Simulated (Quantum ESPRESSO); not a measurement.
Consider YS, space group Fm-3m.

```
CELL_PARAMETERS angstrom
0.00000 2.70855 2.70855
2.70855 0.00000 2.70855
2.70855 2.70855 0.00000
ATOMIC_POSITIONS crystal
Y 0.50000 0.50000 0.50000
S 0.00000 0.00000 0.00000
```

Method: DFT LDA, scalar-relativistic, plane waves, PseudoDojo norm-conserving pseudopotentials (Quantum ESPRESSO 7.5). Settings: cutoff 72 Ry, 12×12×12 k-mesh, Marzari-Vanderbilt occupations, smearing width 0.02 Ry, acoustic sum rule “simple”.

Unit eigenvectors of the mass-weighted matrix after the sum rule; no LO-TO term.

Q: What does the calculation give for the vibrational modes at Γ?

2 atoms give 6 modes, of which three are translations at zero and 3 are optical. In the optical mode the centre of mass rests, so S takes the share M(Y)/(M(S) + M(Y)) = 73 % of the kinetic energy. The highest mode in this list at Γ lies at 309.0 cm⁻¹.

Modes at Γ, with each element's share of the kinetic energy:

| mode | frequency (cm⁻¹) | symmetry | Y % | S % |
| --- | --- | --- | --- | --- |
| 1 | 0.0 | acoustic | 73 | 27 |
| 2 | 0.0 | acoustic | 73 | 27 |
| 3 | 0.0 | acoustic | 73 | 27 |
| 4 | 309.0 | T1u | 27 | 73 |
| 5 | 309.0 | T1u | 27 | 73 |
| 6 | 309.0 | T1u | 27 | 73 |

Displacements in mode 4 (309.0 cm⁻¹), the largest set to 1:
```
Y1   0.00 -0.36  0.00
S2   0.00  1.00  0.00
```

Wall times in the study that this comes from, which may hold more runs than are used here (LDA, YS, 2 atoms, k-mesh 12×12×12, cutoff 72 Ry), on shared hosts:

| program | run | hardware | wall time |
| --- | --- | --- | --- |
| Quantum ESPRESSO's pw.x | SCF | 4 MPI ranks of Arm Neoverse N1 | 24 s |
| Quantum ESPRESSO's ph.x | phonons by linear response | 4 MPI ranks of Arm Neoverse N1 | 4 min |
| Quantum ESPRESSO's dynmat.x | zone-centre modes, IR and Raman | 1 thread of Arm Neoverse N1 | 0.49 s |

Each time is that of one step. Some steps read the files of earlier runs, which need not all be listed here.

[Host names and launcher messages were left out of these logs when they were recorded.]

[Logs are printed without paths, hosts, clocks, repeated set-up lines and the standing remarks that a program may print on its own settings, such as how far it seeks lower states.]

[Hosts, paths, dates, database ids (printed as entryN), source tags and the programs' standing remarks are cut or masked in the printed files.]
